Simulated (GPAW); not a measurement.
Records of electronic-structure calculations.

## HgS (Cinnabar): G0W0 with GPAW, start to end

It takes space group P3_221 (No. 154, trigonal). The conventional cell has a = 4.145 Å, b = 4.145 Å, c = 9.496 Å, α = 90.00°, β = 90.00°, γ = 120.00°. Nearest to Hg lie 2 S at 2.37 Å. S has 2 Hg at 2.37 Å nearest. Farther neighbours and most contacts between anions are not listed.

* method: DFT, PBE, plane waves, PAW (and 1 further level or step)
* program: GPAW 26.7.0
* settings of one run: cutoff 450 eV, GPAW PAW setups 1.2.1 data release, 3×3×2 k-mesh, nbands 330
* cost: 3 runs, 2.1 min in all on 4 MPI ranks of Intel Xeon Platinum 8375C at 2.90GHz (Ice Lake), shared host (the runs of this entry)
* notes: The cell and positions come from the Crystallography Open Database and are kept as given unless a step says otherwise. Limits: no spin-orbit coupling. Only 1 of the mesh’s irreducible points was corrected, so a valley elsewhere could overtake. Bands and cutoff are finite, so the gap is not at the basis limit. The miss can reach some tenths of an eV and take either sign; the mesh is an error of its own. The 3×3×2 mesh is coarse for this cell, which bears on the long-range parts of exchange and screening.
* PBE gap: 1.44 eV, indirect (only 34 meV under the direct gap)
* G0W0 gap on the mesh: 2.32 eV
* G0W0 gap over the zone (rigid shift): 2.28 eV
* GW settings: 3×3×2 mesh, 149 bands, screening to 60 eV, Godby-Needs plasmon pole
* known limits: not at the basis limit; no spin-orbit coupling; coarse k mesh

G0W0 moves the gap on the mesh from 1.47 eV to 2.32 eV (+0.85 eV), with Z of 0.78 and 0.80 at the edges. The mesh misses the band edges by 0.03 eV in all; a rigid shift gives 2.28 eV for the zone.

[Runs of the session that timed out or met a known fault of the program may be left out.]

[Hosts, paths, dates, database ids (printed as entryN), source tags and the programs' standing remarks are cut or masked in the printed files.]
